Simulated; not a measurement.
# Charge state 0 of V_Al in AlP (F-43m), part 2 of 2

One charge state (0) of a vacancy in AlP (F-43m), run in a cell of 64 host atoms with 1 Al taken out.

Plane-wave PAW DFT, PBE; relaxation and single points of a defect supercell.

So far: The structure; Relaxation, PBE.

## (3) Single point on the relaxed structure

Level of this step: plane-wave PAW DFT, PBE; single point of a neutral defect supercell on the structure relaxed with PBE.

The relaxed structure is kept and the sampling changed to a 2×2×2 shifted mesh. This run also reports how far each state near the gap is spread, and the spin density at the nuclei.

The sampling is now a 2×2×2 shifted mesh.

File q0_M3.point/input.yaml:

```yaml
crystal:
  checkpoint: "../q0_M3.relax_smeared.run"
  host: checkpoint
basis:
  ecutwfc: 420
  xc_grid: 2
hamiltonian:
  xc: pbe
kpoints:
  mp_grid: { grid: [2, 2, 2], shift: [0.5, 0.5, 0.5] }
magnetization:
  spin_polarized: true
  initial_magnetization: 3
  spin_locking: { lock_magnetization: hard }
scf:
  occupations: { method: fermi_dirac, width: 0.01 }
  max_iter: 60
output:
  forces: true
  eigenvalues: true
  charged_corrections:
    epsilon: 8.12
    static_epsilon: 10.38
    defect_position: [0.5, 0.5, 0.5]
  eigenstates: { localisation: true }
  populations: true
  efg: {}
  band_densities: [{ bands: [v1, v1] }, { bands: [c1, c1] }]
  write_density: true
  write_potential: true
  volumetric_format: npy
  elf: true
checkpoint:
  read: "../q0_M3.relax_smeared.run"
  write: "../q0_M3.point.run"
  compress: false
  write_wavefunctions: false
  write_every: 100000
```

Started as:

```sh
$ dft run input.yaml --threads 4 --pin off --max-ram 9420MiB --backend cpu --events-out ev --progress --plain --runs-dir out
```

Numbers of over 12 decimals in the logs are rounded to 6 here.

Log:

```text
[...]
Warning: the atoms were moved onto the symmetric positions of the space group found under crystal.symmetry.tolerance 1.0e-5 (fractional; [...]
Warning: at least one further symmetry operation maps every atom of the structure, as the run holds it, onto an atom to within 2.76e-5 (fractional), and is not used: no operation is sought that the atoms, as the run holds them, miss by more than 2.00e-5, [...]
Warning: checkpoint.read: the run can stay near the saved state's solution: 32 site(s) moved relative to the saved geometry (max |Δs| = 2.451e-6 fractional); [...]
crystal.checkpoint: the structure is that of <dir>, a `relax` run, at its step 5: its result, under pbe at a charge of 0 e; 63 atoms read, 0 with a starting moment; crystal.structure_sha256 for this input is
[...]
Crystal: 63 atoms, lattice volume = 1336.132 Å³
Basis set: ecut = 420 eV, 26001 PW (Γ), exchange–correlation on 150×150×150 points (8 copies of the dense FFT grid, shifted against one another)
Bands: 191, of which v1, the nominal top of the filled ones, is band 127 counted from 1 (126 counted from 0)
Symmetry: 2 space group operations
[...]
k-points: 3 of 8 (time reversal used)
[...]
Starting moments: Σ|m| = 3 μB on 63 of 63 sites; this step starts from the density that it was given
[...]
iter 1 solved again at ethr=2.87e-5 eV; its pass at ethr=3.10e-3 eV (dr2=7.26e-2 eV) is discarded
[...]
SCF iter   8: F=-40879.533329 eV  HF=-40879.533329 eV  |F-HF|=2.62e-10  |Δ(HF+E_count)|=   4.98e-8  Δρ=1.95e-7 (↑1.85e-7 ↓1.95e-7)  dr2=3.46e-9  dr2_m=4.61e-11  M=3.000 μB ∫|m|=3.192 μB  ethr=3.95e-11  ⟨swp⟩=13.5  Hψ=8091  notcnv=0
SCF 1 converged in 8 iterations: F = -40879.533329 eV  dr2 = 3.46e-9
[...]
SCF converged after 8 iterations
Stability checked in part: among states of this total moment the steps that led to this state did not find it unstable. No probe was made; neither looks for a lower state of another moment (fixed_total_moment; see scf.lower_state_search)
Magnetization: 3.0000 μB (128.0000 up, 125.0000 down)
Absolute magnetization: 3.1954 μB (∫|ρ↑−ρ↓|, with the PAW one-centre terms)
[...]
Per-site moments (μB) at R_I (Å): [(6.197274749178097e-5, 0.983215), (-0.000616283, 0.981780), (-0.000616451, 0.981779), [... 60 left out ...]
Free energy (F): -40879.533329 eV
[...]
Internal energy: -40879.533329 eV  (E = F + TS)
E sigma→0 (E₀):  -40879.533329 eV
Fermi energy:    4.791350 (↑ 5.713388, ↓ 4.682025) eV
[...]
--- Forces (eV/Å), atoms counted from 1 ---
  atom   1  Al    -0.00004553    -0.00009880    -0.00009880
  atom   2  Al     0.00259550    -0.00309120     0.00299995
  [... 5 atoms left out ...]
  atom   8  P      0.06682235     0.06680744    -0.06683134
  [... 3 atoms left out ...]
  atom  12  Al    -0.02406075     0.01140788     0.02397678
  [... 6 atoms left out ...]
  atom  19  Al    -0.02407551    -0.02400939    -0.01093496
  [... 11 atoms left out ...]
  atom  31  P      0.06682235    -0.06683134     0.06680744
  [... 2 atoms left out ...]
  atom  34  Al     0.01150928    -0.02403051     0.02399794
  [... 9 atoms left out ...]
  atom  44  Al     0.02414110    -0.01169405     0.02411969
  [... 1 atom left out ...]
  atom  46  P     -0.06656439    -0.06652113    -0.06652113
  [... 3 atoms left out ...]
  atom  50  Al    -0.01108757    -0.02409392    -0.02409392
  atom  51  Al     0.02406870    -0.02407269     0.01171631
  [... 1 atom left out ...]
  atom  53  P     -0.06674061     0.06670210     0.06670210
  [... 10 atoms left out ...]
  max |Σ_I F_I| component: 2.53e-6 eV/Å
--- PAW observables at the nuclei: V_zz in 10²¹ V/m², potentials from the cell's mean, atoms counted from 1 ---
  [... 14 lines on atoms farther from the defect left out ...]
  atom   8  P  V_zz =    +6.914638   η = 0.0001   by run symmetry: allowed
            electrostatic potential = -1492.598488 V   contact ρ = 16021.242237 e/Å³   contact ρ_s (e/Å³): all electrons +1.053446, valence +0.857199
  [... 6 lines on atoms farther from the defect left out ...]
  atom  12  Al V_zz =    +0.465388   η = 0.9199   by run symmetry: allowed
[...]
atom  19  Al V_zz =    +0.466068   η = 0.9166   by run symmetry: allowed
[...]
atom  31  P  V_zz =    +6.914638   η = 0.0001   by run symmetry: allowed
[...]
atom  34  Al V_zz =    +0.465273   η = 0.9207   by run symmetry: allowed
[...]
atom  44  Al V_zz =    +0.465179   η = 0.9221   by run symmetry: allowed
[...]
atom  46  P  V_zz =    +6.907453   η = 0.0000   by run symmetry: allowed
[...]
atom  50  Al V_zz =    +0.465829   η = 0.9183   by run symmetry: allowed
[...]
atom  51  Al V_zz =    +0.464944   η = 0.9227   by run symmetry: allowed
[...]
atom  53  P  V_zz =    +6.911332   η = 0.0001   by run symmetry: allowed
[...]
--- Band table (eV; the first three rows and the last of 6) ---
[...]
[... further k-points left out ...]
--- Löwdin populations: 63 sites ---
  site symbol       q [e]    m [muB]
     0     Al      2.6046    -0.0006
     1     Al      2.6048    -0.0029
  [... 5 atoms left out ...]
     7      P      5.2329     0.5840
  [... 3 atoms left out ...]
    11     Al      2.6141    -0.0036
  [... 6 atoms left out ...]
    18     Al      2.6141    -0.0036
  [... 11 atoms left out ...]
    30      P      5.2329     0.5840
  [... 2 atoms left out ...]
    33     Al      2.6141    -0.0036
  [... 9 atoms left out ...]
    43     Al      2.6141    -0.0036
  [... 1 atom left out ...]
    45      P      5.2331     0.5835
  [... 3 atoms left out ...]
    49     Al      2.6141    -0.0036
    50     Al      2.6141    -0.0036
  [... 1 atom left out ...]
    52      P      5.2330     0.5838
  [... 10 atoms left out ...]
  spilling = 0.007585 (of n_electrons = 253.000000)
--- Band densities, each state counted as filled ---
  window                                       electrons  max residual (eV)  cut levels
  bands: [v1, v1]                    1.000000 + 1.000000             7.0e-5           6
  bands: [c1, c1]                    1.000000 + 1.000000             7.0e-5           6
```

Run time: 1.8 min. Hardware: 4 threads of Arm Neoverse V2, shared host; peak memory 4.8 GiB.

In the SCF lines HF is the Harris–Foulkes energy and dr2 the Hartree energy of the density residual, in eV; the loop may stop once dr2 is under the threshold and the program's other checks hold. Hψ counts applications of the Hamiltonian.

Under PBE at a 2×2×2 shifted mesh the largest force component on this structure is 0.07 eV/Å.

States next to the filling edge at the first k-point, on the run's own zero (eigenstates.tsv). The participation number counts the atoms that a state is spread over, of 63; bands count from 0.

```tsv
spin	band	energy (eV)	occupation	participation	largest share on	share
down	119	4.123	1.00	37.0	P22	0.07
down	120	4.123	1.00	37.0	P39	0.07
down	121	4.172	1.00	13.0	P46	0.15
down	122	4.205	1.00	44.9	P29	0.03
down	123	4.428	1.00	43.8	P62	0.04
down	124	4.428	1.00	43.8	P61	0.04
down	125	4.929	0.00	3.5	P8	0.52
down	126	5.242	0.00	5.7	P46	0.36
down	127	5.242	0.00	5.7	P31	0.36
down	128	6.798	0.00	59.2	Al2	0.03
down	129	6.798	0.00	59.2	Al3	0.02
up	122	4.178	1.00	44.8	P29	0.03
up	123	4.244	1.00	4.4	P8	0.46
up	124	4.345	1.00	36.8	P31	0.07
up	125	4.345	1.00	36.8	P46	0.07
up	126	4.647	1.00	12.9	P53	0.20
up	127	4.647	1.00	12.9	P31	0.23
up	128	6.781	0.00	59.4	Al2	0.03
up	129	6.781	0.00	59.4	Al3	0.02
up	130	6.795	0.00	59.3	Al1	0.03
up	131	7.457	0.00	57.2	Al43	0.02
up	132	7.459	0.00	58.1	Al41	0.03
```

Under PBE at the first k-point of a 2×2×2 shifted mesh, the highest filled state is spin up, spread over 13 of 63 atoms, and the lowest empty one, 0.28 eV above it, is spin down, spread over 4 of 63 atoms.

Löwdin populations of the atoms near the centre, and their excess over far atoms of the same element, which can also hold differences between inequivalent host sites (the log counts sites from 0):

```tsv
atom	distance from the centre (Å)	electrons	excess
P8	2.44	5.233	-0.095
P53	2.44	5.233	-0.095
P46	2.44	5.233	-0.095
P31	2.45	5.233	-0.095
Al34	3.88	2.614	0.008
Al19	3.88	2.614	0.008
Al12	3.88	2.614	0.008
Al51	3.88	2.614	0.008
```

The largest moments in the atoms' spheres: P8 0.27, P31 0.27, P53 0.27, P46 0.27, P30 0.03, P6 0.03 μB.

Contact couplings A = (2/3) μ0 ge μB gN μN ρs / (2S h), for each element's most abundant magnetic isotope:

```tsv
atom	isotope	distance from the centre (Å)	contact spin density (e/Å³)	A (MHz)
P46	31P	2.44	1.06	94.4
P53	31P	2.44	1.05	94.3
P8	31P	2.44	1.05	94.2
P31	31P	2.45	1.05	94.2
P6	31P	6.00	0.107	9.6
P30	31P	6.00	0.107	9.6
P54	31P	6.00	0.107	9.6
P5	31P	6.00	0.107	9.6
P29	31P	6.01	0.107	9.6
P7	31P	6.00	0.107	9.6
```

Spin density in the ac plane at fractional y = 0.500, through the centre, with atoms of Al within 0.45 Å of it.

Ten even steps from '_' (-0.28 × 1e-2 e/Å³) to '@' (2.20 × 1e-2 e/Å³), each cell a mean:
```
..............................................................
..............................................................
..............................................................
........::::::..................................::::::........
........::::::....................................::::........
....................______..........________..................
................________..............________................
..............________::----::::::------..______..............
..............______::**%%##==----**%%##==..____..............
..............__....==%%@@%%++----**@@@@**--..__..............
....................--++**++--::::==****==::..................
....................::----::..__..::------::..................
....................--====--::....::====--::..................
..................::==##%%**==::--++##%%++--..................
..............____..==%%@@%%++--==**@@@@**::..__..............
..............______..==**++==::--==**++--______..............
................______..::::::....::::..________..............
..................________............________................
..........::..................................................
........::::::..................................::::::::......
..........::::....................................::::........
..............................................................
..............................................................
..............................................................
```
Columns run along a (11.0 Å), rows up along c (11.0 Å). Atoms in or near the plane, at fractional coordinates: Al at (0.00, 0.00), Al at (0.25, 0.25), Al at (0.00, 0.50), Al at (0.25, 0.75), Al at (0.50, 0.00), Al at (0.75, 0.25), Al at (0.75, 0.75).

Valence density in the ac plane at fractional y = 0.500, through the centre, with atoms of Al within 0.45 Å of it. It is the smooth field of the valence electrons, not physical close to the nuclei.

Values in e/Å³, 13 rows by 16 columns, each cell a mean:
```
0.13 0.19 0.10 0.05 0.04 0.08 0.17 0.16 0.13 0.19 0.10 0.05 0.04 0.08 0.17 0.16
0.13 0.16 0.17 0.13 0.12 0.16 0.17 0.14 0.12 0.16 0.17 0.13 0.12 0.16 0.17 0.14
0.04 0.08 0.17 0.16 0.13 0.19 0.11 0.05 0.04 0.08 0.17 0.16 0.13 0.19 0.10 0.05
0.03 0.07 0.16 0.13 0.10 0.18 0.09 0.03 0.03 0.07 0.16 0.13 0.10 0.18 0.09 0.04
0.10 0.14 0.18 0.16 0.15 0.17 0.12 0.05 0.04 0.09 0.16 0.16 0.15 0.18 0.15 0.11
0.16 0.20 0.12 0.06 0.05 0.07 0.07 0.04 0.03 0.06 0.08 0.06 0.05 0.10 0.18 0.18
0.09 0.17 0.09 0.03 0.02 0.04 0.04 0.03 0.02 0.04 0.04 0.03 0.03 0.06 0.16 0.11
0.17 0.19 0.14 0.08 0.07 0.10 0.09 0.04 0.04 0.07 0.10 0.07 0.07 0.12 0.18 0.18
0.07 0.12 0.18 0.18 0.16 0.19 0.12 0.05 0.04 0.09 0.17 0.18 0.16 0.19 0.14 0.08
0.03 0.06 0.16 0.11 0.09 0.17 0.09 0.03 0.02 0.06 0.16 0.11 0.09 0.17 0.09 0.03
0.05 0.10 0.18 0.18 0.16 0.19 0.12 0.06 0.05 0.10 0.18 0.18 0.16 0.19 0.12 0.06
0.15 0.18 0.16 0.11 0.10 0.14 0.18 0.16 0.15 0.18 0.16 0.11 0.09 0.14 0.18 0.16
0.11 0.18 0.09 0.04 0.03 0.07 0.16 0.13 0.11 0.18 0.09 0.04 0.03 0.07 0.16 0.13
```
Columns run along a (11.0 Å), rows up along c (11.0 Å). Atoms in or near the plane, at fractional coordinates: Al at (0.00, 0.00), Al at (0.25, 0.25), Al at (0.00, 0.50), Al at (0.25, 0.75), Al at (0.50, 0.00), Al at (0.75, 0.25), Al at (0.75, 0.75).

Electrostatic potential energy in the ac plane at fractional y = 0.500, through the centre, with atoms of Al within 0.45 Å of it. With pseudopotentials it is smooth inside the atoms' cores, unlike the true potential.

Ten even steps from '0' (-12 eV) to '9' (10 eV), each cell a mean:
```
3016899999986203204799999998401
1257899999987521146889999998741
7788888888888877778888888888877
9998876446788999998887545788899
9998851000478999999862000268999
9998720440278999999850252058999
9998730220378999999860131058999
9998863113689999999874211478999
8888887777889999999888777888888
4578889999999999999999999988765
0037899999999999999999999998620
5116899999999999999999999997403
3016899999999999999999999998401
1257899999999999999999999998741
7788888888899999999998888888877
9998876446789999999887545688899
9998851000479999999862000268999
9998720440278999999850252058999
9998730220378999999860131058999
9998863113688999999875212578999
8888887777888888888888777888888
4578889999988754567889999988765
0037899999987400015899999998620
5116899999986115303799999997403
```
Columns run along a (11.0 Å; values clipped at the 3rd and 97th percentile), rows up along c (11.0 Å). Atoms in or near the plane, at fractional coordinates: Al at (0.00, 0.00), Al at (0.25, 0.25), Al at (0.00, 0.50), Al at (0.25, 0.75), Al at (0.50, 0.00), Al at (0.75, 0.25), Al at (0.75, 0.75).

## (4) A variation

The first relaxation is repeated from another random start, with a change in its input.

File q0_M3.try0/input.yaml:

```yaml
crystal:
  lattice:
    - [11.01411828, 0.0, 0.0]
    - [0.0, 0.0, -11.01411828]
    - [0.0, 11.01411828, 0.0]
  atoms:
    - { symbol: Al, position: [0.0, 0.0, 0.0] }
    - { symbol: Al, position: [0.0, 0.25, 0.25] }
[... 5 atom lines left out ...]
    - { symbol: P, position: [0.375, 0.375, 0.375] }
[... 3 atom lines left out ...]
    - { symbol: Al, position: [0.25, 0.25, 0.5] }
[... 6 atom lines left out ...]
    - { symbol: Al, position: [0.25, 0.5, 0.25] }
[... 7 atom lines left out ...]
    - { symbol: Al, position: [0.25, 0.5, 0.75] }
    - { symbol: Al, position: [0.25, 0.75, 0.5] }
[... 2 atom lines left out ...]
    - { symbol: P, position: [0.375, 0.625, 0.625] }
[... 10 atom lines left out ...]
    - { symbol: Al, position: [0.5, 0.25, 0.75] }
[... 3 atom lines left out ...]
    - { symbol: P, position: [0.625, 0.375, 0.625] }
[... 6 atom lines left out ...]
    - { symbol: P, position: [0.625, 0.625, 0.375] }
[... 3 atom lines left out ...]
    - { symbol: Al, position: [0.5, 0.75, 0.75] }
    - { symbol: Al, position: [0.75, 0.5, 0.75] }
    - { symbol: Al, position: [0.75, 0.75, 0.5] }
[... 3 atom lines left out ...]
    - { symbol: P, position: [0.875, 0.875, 0.875] }
  host:
    repeats: [2, 2, 2]
    atoms:
      - { symbol: Al, position: [0.0, 0.0, 0.0] }
      - { symbol: Al, position: [0.0, 0.5, 0.5] }
      # ... 6 more atoms of the perfect host
basis:
  ecutwfc: 420
  xc_grid: 2
hamiltonian:
  xc: pbe
kpoints:
  mp_grid: { grid: [1, 1, 1] }
magnetization:
  spin_polarized: true
  initial_magnetization: 3
  spin_locking: { lock_magnetization: hard }
scf:
  occupations: { method: fermi_dirac, width: 0.01 }
  max_iter: 60
output:
  forces: true
  charged_corrections:
    epsilon: 8.12
    static_epsilon: 10.38
    defect_position: [0.5, 0.5, 0.5]
relax:
  f_tol: 0.01
  max_steps: 40
  random_displacement: { amplitude: 0.05, seed: 2884 }
  constraints:
    - { sites: [0, 1, 2, 3, 4, 5, 6, 8, 9, 10, 12, 13, 14, 15, 16, 17, 19, 20, 21, 22, 23, 24, 25, 28, 29, 31, 32, 34, 35, 36, 37, 38, 39, 40, 42, 44, 46, 47, 48, 51, 53, 54, 55, 59, 60, 61, 62], fix: xyz }
```

Log:

```text
[...]
Crystal: 63 atoms, lattice volume = 1336.132 Å³
Basis set: ecut = 420 eV, 26001 PW (Γ), exchange–correlation on 150×150×150 points (8 copies of the dense FFT grid, shifted against one another)
Bands: 191, of which v1, the nominal top of the filled ones, is band 127 counted from 1 (126 counted from 0)
Symmetry: 1 space group operations
k-points: 1
[...]
Starting moments: Σ|m| = 3 μB on 63 of 63 sites
[...]
SCF iter   1: F=—  HF=-40887.118847 eV  |F-HF|=—  |Δ(HF+E_count)|=         —  Δρ=2.37e-2 (↑2.36e-2 ↓2.37e-2)  dr2=4.04e1  dr2_m=2.46e-1  M=3.000 μB ∫|m|=3.005 μB  β_m=0.30  ethr=3.10e-3  ⟨swp⟩=9.0  Hψ=2094  notcnv=0  defer=61
[...]
SCF iter   8: F=-40876.695313 eV  HF=-40876.695313 eV  |F-HF|=3.33e-7  |Δ(HF+E_count)|=   7.43e-6  Δρ=3.65e-6 (↑3.34e-6 ↓3.65e-6)  dr2=1.30e-6  dr2_m=1.43e-8  M=3.000 μB ∫|m|=3.204 μB  ethr=9.88e-10  ⟨swp⟩=5.0  Hψ=1041  notcnv=0
SCF 1 converged in 8 iterations: F = -40876.695313 eV  dr2 = 1.30e-6
[...]
relax step   1: F+E_penalty+E_count = -40876.69531313 eV  Δ(F+E_penalty+E_count) = +0.000e0 eV  max|allowed force component| = 7.740e-1 eV/Å  Δτ_max = 0.0000 Å  (8 SCF iters, dr2 threshold 2.50e-6 eV, accepted)
[...]
relax step   2: F+E_penalty+E_count = -40876.90621850 eV  Δ(F+E_penalty+E_count) = -2.109e-1 eV  max|allowed force component| = 2.221e-1 eV/Å  Δτ_max = 0.0577 Å  (5 SCF iters, dr2 threshold 3.74e-5 eV, accepted)
[...]
atom  19  Al     0.00014513    -0.00060642    -0.00019516
  [... 7 atoms left out ...]
  atom  27  Al     0.00029284     0.00034103     0.00036566
  atom  28  Al     0.00007409    -0.00036127     0.00017285
  [... 2 atoms left out ...]
  atom  31  P      0.00030084    -0.00044876    -0.00009297
  [... 10 atoms left out ...]
  atom  42  Al     0.00033829     0.00032740    -0.00027586
  [... 3 atoms left out ...]
  atom  46  P     -0.00022076    -0.00013756     0.00019023
  [... 6 atoms left out ...]
  atom  53  P      0.00039845    -0.00021514    -0.00071853
  [... 3 atoms left out ...]
  atom  57  Al     0.00083342    -0.00000981     0.00010611
  atom  58  Al    -0.00004866    -0.00013087    -0.00142629
[...]
max |Σ_I F_I| component: 3.08e-6 eV/Å
--- Band table (eV) ---
[...]
--- Relaxed structure (4 steps of the walk, 4 accepted, 0 SCFs on fresh bases) ---
  F+E_penalty+E_count = -40876.92957053 eV   max|allowed force component| = 1.426e-3 eV/Å
  atoms:
    - { symbol: Al, position: [0.0, 0.0, 0.0] }
    - { symbol: Al, position: [0.0, 0.25, 0.25] }
[...]
- { symbol: P, position: [0.372017, 0.372023, 0.372020] }
[...]
- { symbol: Al, position: [0.250823, 0.500744, 0.250828] }
[...]
- { symbol: Al, position: [0.250822, 0.499259, 0.749173] }
    - { symbol: Al, position: [0.250827, 0.749175, 0.499262] }
[...]
- { symbol: P, position: [0.372026, 0.627967, 0.627973] }
[...]
- { symbol: Al, position: [0.499255, 0.250826, 0.749169] }
    [... 3 atoms left out ...]
    - { symbol: P, position: [0.627961, 0.372036, 0.627962] }
    [... 6 atoms left out ...]
    - { symbol: P, position: [0.627930, 0.627929, 0.372066] }
    [... 3 atoms left out ...]
    - { symbol: Al, position: [0.500733, 0.749173, 0.749173] }
    - { symbol: Al, position: [0.749172, 0.500727, 0.749172] }
    [... 5 atoms left out ...]
[key lines of the parts left out:]
SCF converged after 6 iterations
Magnetization: 3.0000 μB (128.0000 up, 125.0000 down)
Free energy (F): -40876.929571 eV
Fermi energy:    5.049418 (↑ 5.563639, ↓ 4.939189) eV
```

Elapsed: 37 s, on 4 threads; peak memory 1.6 GiB.

What was changed: neighbours alone relax (within 4.5 A). The energy moves by 2.4 meV alone, so this change doesn't matter here.

## (5) What came out

| Property | Result |
| --- | --- |
| charge | 0 |
| total moment | 3.00 μB, locked in the input |
| energy gained in the first finished relaxation of this state as set up | 0.77 eV, from the randomly displaced start |
| largest displacement from the ideal sites | 0.06 Å |
| atoms nearest to the centre | P 2.44, P 2.44, P 2.44, P 2.45, Al 3.88, Al 3.88, Al 3.88, Al 3.88, Al 3.88, Al 3.88, Al 3.88, Al 3.88, Al 3.89, Al 3.89 Å |
| highest filled state at the first k-point | spin up, spread over 13 of 63 atoms |
| lowest empty state at the first k-point | 0.28 eV above it, spin down, spread over 4 of 63 atoms |
| largest contact hyperfine coupling | 94 MHz (31P, P46) |

What this shows: At charge 0 the cell relaxes by 0.77 eV from its start (a figure that depends in part on that start) in its first finished relaxation; after the last one (PBE) atoms stand up to 0.06 Å from the ideal sites; at the first k-point the highest filled state is spread over 13 of 63 atoms and the lowest empty one lies 0.28 eV above it. place-levels (PBE) holds charge 0 at 3 μB. The energy fell by 0.771 eV from the randomly displaced start; against the sites as typed, P31 ends farthest off, by 0.06 Å, once the mean shift is taken out. Keep in mind: PBE makes the gap too small and tends to spread out bound carriers.

[Logs are printed without paths, hosts, clocks, repeated set-up lines and the standing remarks that a program may print on its own settings, such as how far it seeks lower states.]

[Hosts, paths, dates, database ids (printed as entryN), source tags and the programs' standing remarks are cut or masked in the printed files.]

[A defect's name tells the site on which it was built; relaxed atoms can leave that site.]

[For some hosts the program warned that the k-mesh of the response run may be too coarse for force constants and the static dielectric constant; such warnings are not shown here.]
